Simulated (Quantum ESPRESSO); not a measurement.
# O K ELNES/XANES of Ca3SnO (Pm-3m) from DFT, part 2 of 3

Aim: the near-edge shape at the O K edge of Ca3SnO (Pm-3m), and what the core hole does to it.

Quantum ESPRESSO 7.5; X-ray absorption near-edge structure, plane-wave PAW LDA, one-electron final states by a Lanczos continued fraction.

So far. Step 2 (The field without a hole): The mesh shows no gap, so the system is treated as a metal and the core electron is put at the Fermi level (neutral cell). Step 3 (Spectrum without a core hole, O atom 5): Main maxima below 24 eV (height): 2.0 eV (1.33), 3.1 eV (1.28), 5.6 eV (2.58), 7.9 eV (1.63), 15.1 eV (0.93) and 21.0 eV (1.08). A K edge sees empty p states on the absorber.

## (6) The atom with a core hole

Level of this step: all-electron atom with a core hole and its PAW potential, LDA, scalar-relativistic (Quantum ESPRESSO).

The frozen core must hold the hole, so the absorber gets a data set of its own.

O.lda-n-kjpaw-1sch.ld1.in

```
&input
   title='O', zed=8., rel=1, iswitch=3, dft='PZ',
   config='1s1 2s2 2p5'
/
&inputp
   file_pseudopw='O.lda-n-kjpaw-1sch.UPF', author='',
   lpaw=.true.,
   pseudotype=3,
   lloc=-1,
   rcloc=1.1,
   which_augfun='PSQ',
   rmatch_augfun_nc=.true.,
   nlcc=.true.,
   new_core_ps=.true.,
   rcore=0.7,
   tm=.true.,
   zval=7,
   lgipaw_reconstruction=.true., use_paw_as_gipaw=.true.
/
4
2S  1  0  2.00  0.00  1.00  1.30  0.0
2S  1  0  0.00  1.00  1.00  1.30  0.0
2P  2  1  5.00  0.00  0.90  1.35  0.0
2P  2  1  0.00  0.05  0.90  1.35  0.0
```

On the command line:

```bash
> ld1.x < O.lda-n-kjpaw-1sch.ld1.in > O.lda-n-kjpaw-1sch.ld1.out
```

What it wrote:

```text
     [... banner and references ...]
PAW data will be used for GIPAW calculation
     --------------------------- All-electron run ----------------------------

     O
     scalar relativistic calculation

     atomic number is  8.00
     dft =PZ   lsd =0 sic =0 latt =0  beta=0.20 tr2=1.0E-14
     Exchange-correlation= PZ
                           (   1   1   0   0   0   0   0)
     mesh =1095 r(mesh) =  99.04343 a.u. xmin = -7.00 dx = 0.01250
     1 Ry =  13.60569312 eV, c = 137.03599908

     n l     nl                  e(Ry)          e(Ha)          e(eV)
     1 0     1S 1( 1.00)       -41.9355       -20.9678      -570.5619
     2 0     2S 1( 2.00)        -1.9275        -0.9637       -26.2246
     2 1     2P 1( 5.00)        -0.8665        -0.4332       -11.7888

     final scf error:  4.0E-15 reached in  24 iterations

     Etot =    -110.050736 Ry,     -55.025368 Ha,   -1497.316544 eV

     Ekin =     109.503055 Ry,      54.751527 Ha,    1489.864957 eV
     Encl =    -270.735536 Ry,    -135.367768 Ha,   -3683.544616 eV
     Eh   =      63.959833 Ry,      31.979916 Ha,     870.217855 eV
     Exc  =     -12.778088 Ry,      -6.389044 Ha,    -173.854739 eV

     normalization and overlap integrals

     s(1S/1S) =  1.000000  <r> =   0.1934  <r2> =    0.0503  r(max) =   0.1266
     s(1S/2S) = -0.000240
     s(2S/2S) =  1.000000  <r> =   1.0741  <r2> =    1.4086  r(max) =   0.8151
     s(2P/2P) =  1.000000  <r> =   1.0981  <r2> =    1.6070  r(max) =   0.7104

     ------------------------ End of All-electron run ------------------------

     --------------------- Generating PAW atomic setup --------------------

      Generating local potential from pseudized AE potential:
      Matching radius rcloc =   1.1000

[...]
(   1   1   0   0   0   0   0)
     mesh =1095 r(mesh) =  99.04343 a.u. xmin = -7.00 dx = 0.01250
     1 Ry =  13.60569312 eV, c = 137.03599908

     n l     nl                  e(Ry)          e(Ha)          e(eV)
[...]
final scf error:  4.0E-15 reached in  24 iterations

     Etot =    -110.050736 Ry,     -55.025368 Ha,   -1497.316544 eV

     Ekin =     109.503055 Ry,      54.751527 Ha,    1489.864957 eV
     Encl =    -270.735536 Ry,    -135.367768 Ha,   -3683.544616 eV
     Eh   =      63.959833 Ry,      31.979916 Ha,     870.217855 eV
     Exc  =     -12.778088 Ry,      -6.389044 Ha,    -173.854739 eV

     normalization and overlap integrals

     s(1S/1S) =  1.000000  <r> =   0.1934  <r2> =    0.0503  r(max) =   0.1266
     s(1S/2S) = -0.000240
     s(2S/2S) =  1.000000  <r> =   1.0741  <r2> =    1.4086  r(max) =   0.8151
     s(2P/2P) =  1.000000  <r> =   1.0981  <r2> =    1.6070  r(max) =   0.7104

     ------------------------ End of All-electron run ------------------------

     ---------------------- Testing the pseudopotential ----------------------

     O
     scalar relativistic calculation

     atomic number is  8.00   valence charge is  7.00
     dft = SLA  PZ   NOGX NOGC   lsd =0 sic =0 latt =0  beta=0.20 tr2=1.0E-14
     mesh =1095 r(mesh) =  99.04343 xmin = -7.00 dx = 0.01250

     n l     nl             e AE (Ry)        e PS (Ry)    De AE-PS (Ry)
     1 0     2S   1( 2.00)       -1.92747       -1.92748        0.00000
     2 1     2P   1( 5.00)       -0.86646       -0.86647        0.00001

     eps = 5.7E-18  iter =  4

     Etot =    -110.050736 Ry,     -55.025368 Ha,   -1497.316544 eV
     Etotps =   -50.907907 Ry,     -25.453954 Ha,    -692.637362 eV

     Ekin =      48.297585 Ry,      24.148792 Ha,     657.122117 eV
     Encl =    -128.150435 Ry,     -64.075217 Ha,   -1743.575486 eV
     Ehrt =      41.723026 Ry,      20.861513 Ha,     567.670689 eV
     Ecxc =     -12.778083 Ry,      -6.389042 Ha,    -173.854681 eV
     (Ecc =      -0.066544 Ry,      -0.033272 Ha,      -0.905381 eV)

     ---------------------- End of pseudopotential test ----------------------
```

It took 0.61 s on 1 MPI rank of Arm Neoverse V2, shared host; peak memory 0.12 GiB.

Removing the core electron and adding it to the valence shell costs the free atom 530.6 eV.

## (7) Supercell with XCH, O atom 5

The holes are 6.8 Å apart. The excited electron is kept in the cell, where it fills the lowest empty states and screens the hole.

scf.in

```
&control
   calculation='scf', prefix='x', pseudo_dir='../pp', outdir='tmp', tprnfor=.true.
/
&system
   ibrav=0, nat=10, ntyp=4, nbnd=63
   ecutwfc=50, ecutrho=360
   occupations='smearing', smearing='mv', degauss=0.015
/
&electrons
   conv_thr=1.0e-07, electron_maxstep=120
   mixing_beta=0.5
/
ATOMIC_SPECIES
Sn 1.0 Sn.lda-dn-kjpaw.UPF
Ca 1.0 Ca.lda-spn-kjpaw.UPF
O0 1.0 O.lda-n-kjpaw-1sch.UPF
O 1.0 O.lda-n-kjpaw.UPF
CELL_PARAMETERS angstrom
  4.83400000 0.00000000 4.83400000
  0.00000000 4.83400000 4.83400000
  0.00000000 -4.83400000 4.83400000
ATOMIC_POSITIONS crystal
Sn   0.00000000 0.00000000 0.00000000
Sn   0.00000000 0.50000000 0.50000000
Ca   0.50000000 0.00000000 0.50000000
Ca   0.50000000 0.50000000 0.00000000
Ca   0.50000000 0.00000000 0.00000000
Ca   0.50000000 0.50000000 0.50000000
Ca   0.00000000 0.50000000 0.00000000
Ca   0.00000000 0.00000000 0.50000000
O0   0.50000000 0.25000000 0.75000000
O    0.50000000 0.75000000 0.25000000
K_POINTS automatic
5 5 5 0 0 0
```

On the command line:

```bash
> OMP_NUM_THREADS=1 mpirun --oversubscribe --bind-to none -np 4 pw.x -nk 4 -in scf.in > scf.out
```

What it wrote:

```text
     [... banner and references ...]
[banner, memory and clock lines left out]
using ibrav=0 with symmetry is DISCOURAGED, use correct ibrav instead

     G-vector sticks info

     bravais-lattice index     =            0
     lattice parameter (alat)  =      12.9188  a.u.
     unit-cell volume          =    1524.5671 (a.u.)^3
     number of atoms/cell      =           10
     number of atomic types    =            4
     number of electrons       =       101.00
     number of Kohn-Sham states=           63
     kinetic-energy cutoff     =      50.0000  Ry
     charge density cutoff     =     360.0000  Ry
     scf convergence threshold =      1.0E-07
     mixing beta               =       0.5000
     number of iterations used =            8  plain     mixing
     Exchange-correlation= SLA  PZ   NOGX NOGC
                           (   1   1   0   0   0   0   0)

     celldm(1)=  12.918751  celldm(2)=   0.000000  celldm(3)=   0.000000
     celldm(4)=   0.000000  celldm(5)=   0.000000  celldm(6)=   0.000000

     crystal axes: (cart. coord. in units of alat)
               a(1) = (   0.707107   0.000000   0.707107 )
               a(2) = (   0.000000   0.707107   0.707107 )
               a(3) = (   0.000000  -0.707107   0.707107 )

     reciprocal axes: (cart. coord. in units 2 pi/alat)
               b(1) = (  1.414214  0.000000 -0.000000 )
               b(2) = ( -0.707107  0.707107  0.707107 )
               b(3) = ( -0.707107 -0.707107  0.707107 )

     PseudoPot. #1 for Sn:     Pseudo is Projector augmented-wave + core cor, Zval = 14.0

     PseudoPot. #2 for Ca:     Pseudo is Projector augmented-wave + core cor, Zval = 10.0

[...]
End of self-consistent calculation

          k = 0.0000 0.0000 0.0000 (  9185 PWs)   bands (ev):

   -31.7847 -31.7214 -31.7214 -31.7214 -31.6922 -31.6922 -15.1432 -13.3013
   -13.3013 -13.3013 -13.1537 -13.1537 -13.1537 -12.9465 -12.9465 -12.9465
   -12.9446 -12.9446 -12.8784 -12.8784 -12.8784 -12.8416 -12.8245 -12.8245
   -12.8245 -11.1525 -11.1525 -11.1525 -11.1512 -11.1512 -11.1512 -11.1434
   -11.1434 -11.1370 -11.1370  -8.7757  -0.1160  -0.1160  -0.1160   1.6316
     2.5909   4.4957   4.4957   4.4957   7.7012   7.7012   7.7012   9.1817
     9.1817   9.1817   9.1851   9.1851   9.7557   9.7557   9.7557   9.8975
     9.8975   9.8975  10.7248  11.7197  11.7197  11.7197  12.7789

     [... bands of 9 further k-points ...]

     the Fermi energy is     9.9543 ev

!    total energy              =   -1736.68163690 Ry
     total all-electron energy =    -33094.247476 Ry
     estimated scf accuracy    <       0.00000001 Ry
     smearing contrib. (-TS)   =      -0.00274191 Ry
     internal energy E=F+TS    =   -1736.67889499 Ry

     The total energy is F=E-TS. E is the sum of the following terms:
     one-electron contribution =    -297.93481888 Ry
     hartree contribution      =     198.73522163 Ry
     xc contribution           =    -183.61739516 Ry
     ewald contribution        =    -558.25441716 Ry
     one-center paw contrib.   =    -895.60748542 Ry

     convergence has been achieved in  13 iterations

     Forces acting on atoms (cartesian axes, Ry/au):

     atom    1 type  1   force =     0.00000000    0.00000000    0.00000000
     atom    2 type  1   force =    -0.00000000   -0.00000000    0.00000000
     atom    3 type  2   force =     0.00000000   -0.00000000   -0.03519226
[...]
atom    9 type  3   force =     0.00000000   -0.00000000    0.00000000
     atom   10 type  4   force =    -0.00000000   -0.00000000   -0.00000000

     Total force =     0.086203     Total SCF correction =     0.000611

     XML data file, charge density, pseudopotentials, collected wavefunctions
```

Run time: 70 s. Hardware: 4 MPI ranks; peak memory 0.36 GiB; 4.7 min of CPU time.

Energy with the hole: -450270.175 eV, cores included.

## (8) Spectrum with XCH, O atom 5

The Lanczos recursion gives the spectrum without computing empty bands; each polarisation needs a run of its own on the full k mesh. xe0 is set between filled and empty states, and states below it are cut, here at the Fermi level, which holds the excited electron. The file of filecore holds the core orbital, taken from the hole-free data set.

xspectra.in

```
&input_xspectra
   calculation='xanes_dipole', edge='K'
   prefix='x', outdir='tmp', xiabs=3, xe0=9.9543
   xonly_plot=.false., x_save_file='xanes.sav'
   xniter=3000, xcheck_conv=20, xerror=0.005
   xcoordcrys=.false., xepsilon(1)=1, xepsilon(2)=0, xepsilon(3)=0
/
&plot
   xnepoint=413, xemin=-10, xemax=45, terminator=.true., cut_occ_states=.true.
   xgamma=0.4
/
&pseudos
   filecore='../O.wfc'
/
&cut_occ
   cut_desmooth=0.1, cut_stepl=0.05, cut_stepu=0.05, cut_ierror=1e-5
/
6 6 6 0 0 0
```

On the command line:

```bash
> OMP_NUM_THREADS=1 mpirun --oversubscribe --bind-to none -np 4 xspectra.x -nk 4 -in xspectra.in > xspectra.out
```

What it wrote:

```text
     [... banner and references ...]
Reading input_file

     calculation: xanes_dipole

     xepsilon  [cartesian coordinates]:   1.000000   0.000000   0.000000

     xonly_plot: FALSE
        => complete calculation: Lanczos + spectrum plot

     filecore (core-wavefunction file): ../O.wfc

     main plot parameters:
        cut_occ_states: TRUE
        gamma_mode:  constant
        -> using xgamma [eV]:  0.40
        xemin [eV]: -10.00
        xemax [eV]:  45.00
        xnepoint:  413
        xe0 [eV]:   9.954300 (energy zero read in input file)

     WARNING: variable ef_r is obsolete

                      Reading SCF save directory: x.save

     tmp/x.save/

     Exchange-correlation= PZ
                           (   1   1   0   0   0   0   0)

     G-vector sticks info

                           Getting the Fermi energy

     From SCF save directory:
        ehomo [eV]:   10.3184 (highest occupied level)
        elumo [eV]:   10.3218 (lowest occupied level)
        ef    [eV]:   10.3184

     -> ef (in eV) will be written in x_save_file

                           Energy zero of the spectrum

     -> ef will NOT be used as energy zero of the spectrum
       (because xe0 read in input file)

     G-vector sticks info

     bravais-lattice index     =            0
     lattice parameter (alat)  =      12.9188  a.u.
     unit-cell volume          =    1524.5671 (a.u.)^3
     number of atoms/cell      =           10
     number of atomic types    =            4
     number of electrons       =       101.00
     number of Kohn-Sham states=           63
     kinetic-energy cutoff     =      50.0000  Ry
     charge density cutoff     =     360.0000  Ry
     Exchange-correlation= PZ
                           (   1   1   0   0   0   0   0)

     celldm(1)=  12.918751  celldm(2)=   0.000000  celldm(3)=   0.000000
     celldm(4)=   0.000000  celldm(5)=   0.000000  celldm(6)=   0.000000

     crystal axes: (cart. coord. in units of alat)
               a(1) = (   0.707107   0.000000   0.707107 )
               a(2) = (   0.000000   0.707107   0.707107 )
               a(3) = (   0.000000  -0.707107   0.707107 )

     reciprocal axes: (cart. coord. in units 2 pi/alat)
               b(1) = (  1.414214  0.000000 -0.000000 )
               b(2) = ( -0.707107  0.707107  0.707107 )
               b(3) = ( -0.707107 -0.707107  0.707107 )

     PseudoPot. #1 for Sn:     Pseudo is Projector augmented-wave + core cor, Zval = 14.0

     PseudoPot. #2 for Ca:     Pseudo is Projector augmented-wave + core cor, Zval = 10.0

     ../pp/O.lda-n-kjpaw-1sch.UPF
     Pseudo is Projector augmented-wave + core cor, Zval =  7.0
     Shape of augmentation charge: PSQ
     Using radial grid of 1095 points,  4 beta functions with:
                l(1) =   0
                l(2) =   0
                l(3) =   1
                l(4) =   1
     Q(r) pseudized with 0 coefficients

     ../pp/O.lda-n-kjpaw.UPF
     Pseudo is Projector augmented-wave + core cor, Zval =  6.0
     Shape of augmentation charge: PSQ
     Using radial grid of 1095 points,  4 beta functions with:
                l(1) =   0
                l(2) =   0
                l(3) =   1
                l(4) =   1
     Q(r) pseudized with 0 coefficients

     atomic species   valence    mass     pseudopotential
     Sn               14.00     1.00000     Sn( 1.00)
     Ca               10.00     1.00000     Ca( 1.00)
     O0                7.00     1.00000     O ( 1.00)
     O                 6.00     1.00000     O ( 1.00)

     48 Sym. Ops., with inversion, found

   Cartesian axes

     site n.     atom                  positions (alat units)
         1        Sn     tau(   1) = (   0.0000000   0.0000000   0.0000000  )
         2        Sn     tau(   2) = (   0.0000000   0.0000000   0.7071068  )
         3        Ca     tau(   3) = (   0.3535534  -0.3535534   0.7071068  )
         4        Ca     tau(   4) = (   0.3535534   0.3535534   0.7071068  )
         5        Ca     tau(   5) = (   0.3535534   0.0000000   0.3535534  )
         6        Ca     tau(   6) = (   0.3535534   0.0000000   1.0606602  )
         7        Ca     tau(   7) = (   0.0000000   0.3535534   0.3535534  )
         8        Ca     tau(   8) = (   0.0000000  -0.3535534   0.3535534  )
         9        O0     tau(   9) = (   0.3535534  -0.3535534   1.0606602  )
        10        O      tau(  10) = (   0.3535534   0.3535534   1.0606602  )

     number of k points=   216  Marzari-Vanderbilt smearing, width (Ry)=  0.0150

     Number of k-points >= 100: set verbosity='high' to print them.

     Dense  grid:   175551 G-vectors     FFT dimensions: (  80,  80,  80)

     Smooth grid:    72497 G-vectors     FFT dimensions: (  60,  60,  60)

     The potential is recalculated from file :
     tmp/x.save/charge-density

     Starting wfcs are   74 atomic wfcs
     Checking if some PAW data can be deallocated...

               Reading core wavefunction file for the absorbing atom

     ../O.wfc successfully read

                              Attributing the PAW radii
                     for the absorbing atom [units: Bohr radius]

        PAW proj 1: r_paw(l= 0)= 1.95  (1.5*r_cut)
        PAW proj 2: r_paw(l= 0)= 1.95  (1.5*r_cut)
        PAW proj 3: r_paw(l= 1)= 2.03  (1.5*r_cut)
        PAW proj 4: r_paw(l= 1)= 2.03  (1.5*r_cut)

        NB: The calculation will not necessary use all these r_paw values.
            - For a edge in the electric-dipole approximation,
              only the r_paw(l=1) values are used.
            - For a K edge in the electric-quadrupole approximation,
              only the r_paw(l=2) values are used.

            - For a L2 or L3 edge in the electric-quadrupole approximation,

              all projectors (s, p and d) are used.

                          Starting XANES calculation
                     in the electric dipole approximation

     Method of calculation based on the Lanczos recursion algorithm
        - STEP 1: Construction of a kpoint-dependent Lanczos basis,
          in which the Hamiltonian is tridiagonal (each 'iter'
          corresponds to the calculation of one more Lanczos vector)
        - STEP 2: Calculation of the cross-section as a continued fraction
          averaged over the k-points.

     ... Begin STEP 1 ...

        Radial transition matrix element(s) used in the calculation of the
        initial vector of the Lanczos basis (|tilde{phi}_abs> normalized)
        | For PAW proj. (l=1) #1: radial matrix element =   0.161351071
        | For PAW proj. (l=1) #2: radial matrix element =   0.207521030

NB: the    54 k-point are not all listed below because npool=  4
        |-------------------------------------------------------------
        ! k-point #     1:  ( 0.0000,  0.0000,  0.0000),  0.0093,   1
        |-------------------------------------------------------------
 okvan= T
        |   Norm of the initial Lanczos vector: 0.11109316E+00
        |   Estimated error at iter     20:   1.00522908
        |   Estimated error at iter     40:   0.46127330
        |   Estimated error at iter     60:   0.22441430
        |   Estimated error at iter     80:   0.16667134
        |   Estimated error at iter    100:   0.03627562
[...]
!   => CONVERGED at iter    200 with error=  0.00000826
        |-------------------------------------------------------------
        ! k-point #     2:  (-0.1179, -0.1179,  0.1179),  0.0093,   1
        |-------------------------------------------------------------
 okvan= T
        |   Norm of the initial Lanczos vector: 0.11107201E+00
[...]
!   => CONVERGED at iter    440 with error=  0.00296407
        |-------------------------------------------------------------
     [... 51 further k-points ...]
        ! k-point #    54:  (-0.5893, -0.3536,  0.8250),  0.0093,   1
        |-------------------------------------------------------------
 okvan= T
        |   Norm of the initial Lanczos vector: 0.11107457E+00
[...]
|   Estimated error at iter    420:   0.00847091
        |   Estimated error at iter    440:   0.00573287
        |   Estimated error at iter    460:   0.00517862
        !   => CONVERGED at iter    480 with error=  0.00319331

     Results of STEP 1 successfully written in x_save_file
     x_save_file name:
     ->  xanes.sav
     x_save_file version:  2

     ... End STEP 1 ...

     ... Begin STEP 2 ...

     The spectrum is calculated using the following parameters:
        xe0 [eV]:    9.9543
        the occupied states are elimintate from the spectrum
        xemin [eV]: -10.00
        xemax [eV]:  45.00
        xnepoint:  413
        constant broadening parameter [eV]:    0.400
        Core level energy [eV]:  -543.1
         (from electron binding energy of neutral atoms in X-ray data booklet)

     Cross-section successfully written in xanes.dat

     ... End STEP 2 ...

                                END JOB XSpectra
```

Wall time 3.5 min (4 MPI ranks); peak memory 0.25 GiB.

The O K spectrum, O atom 5, excited-electron core hole (neutral cell) (energy from the energy zero of the input (xe0, at the border of filled and empty states); intensity scaled to a mean of 1 over the first 20 eV; the points at xe0, where the cut of filled states can leave a spike, are interpolated):

```csv
E (eV),intensity
-2.0,0.09
-1.5,0.13
-1.0,0.19
-0.5,0.35
0.0,0.92
0.5,1.54
1.0,1.60
1.5,1.43
2.0,1.29
2.5,1.02
3.0,1.41
3.5,2.24
4.0,2.29
4.5,1.99
5.0,1.50
5.5,0.79
6.0,0.84
6.5,1.15
7.0,0.99
7.5,0.70
8.0,0.58
8.5,0.46
9.0,0.52
9.5,0.56
10.0,0.58
10.5,0.59
11.0,0.59
11.5,0.55
12.0,0.69
12.5,0.77
13.0,0.95
13.5,0.91
14.0,0.94
14.5,0.96
15.0,0.84
15.5,0.81
16.0,0.85
16.5,0.87
17.0,0.78
17.5,0.69
18.0,0.75
18.5,0.86
19.0,0.88
19.5,1.14
20.0,1.14
20.5,0.88
21.0,0.87
21.5,0.86
22.0,0.82
22.5,0.86
23.0,0.86
23.5,0.67
24.0,0.62
24.5,0.68
25.0,0.76
25.5,0.80
26.0,0.75
26.5,0.72
27.0,0.68
27.5,0.70
28.0,0.81
28.5,0.85
29.0,0.84
29.5,0.85
30.0,0.78
30.5,0.73
31.0,0.75
31.5,0.76
32.0,0.66
```

Main maxima below 24 eV (height): 0.8 eV (1.62), 3.8 eV (2.40), 6.6 eV (1.17), 13.1 eV (0.98), 14.4 eV (0.96) and 19.8 eV (1.23). 

The total-energy difference is 534.97 eV. One term is added: -8.83 eV, since the hole is spin-paired here and a spin-polarised one costs that much less in the free atom (computed apart). The photon energy is then 526.14 eV. The functional leaves an error in such absolute values: in the free atom LDA prices this hole 4.1 eV below PBE (computed apart), and PBE is itself good to a few eV.

(Part 2 of 3 ends here.)

[Banner, clock and machine lines of the logs are left out without a mark of their own.]

[Logs are printed without paths, hosts, clocks, repeated set-up lines and the standing remarks that a program may print on its own settings, such as how far it seeks lower states.]

[Hosts, paths, dates, database ids (printed as entryN), source tags and the programs' standing remarks are cut or masked in the printed files.]

[Lists of maxima count a maximum above −3 eV only where it reaches 4 % of the highest in the window and stands out from its surroundings by 2 % of it (1.5 % where it reaches 55 %); shoulders and weaker maxima are passed over, and of the rest the first, up to two pre-edge ones and the few strongest are named.]
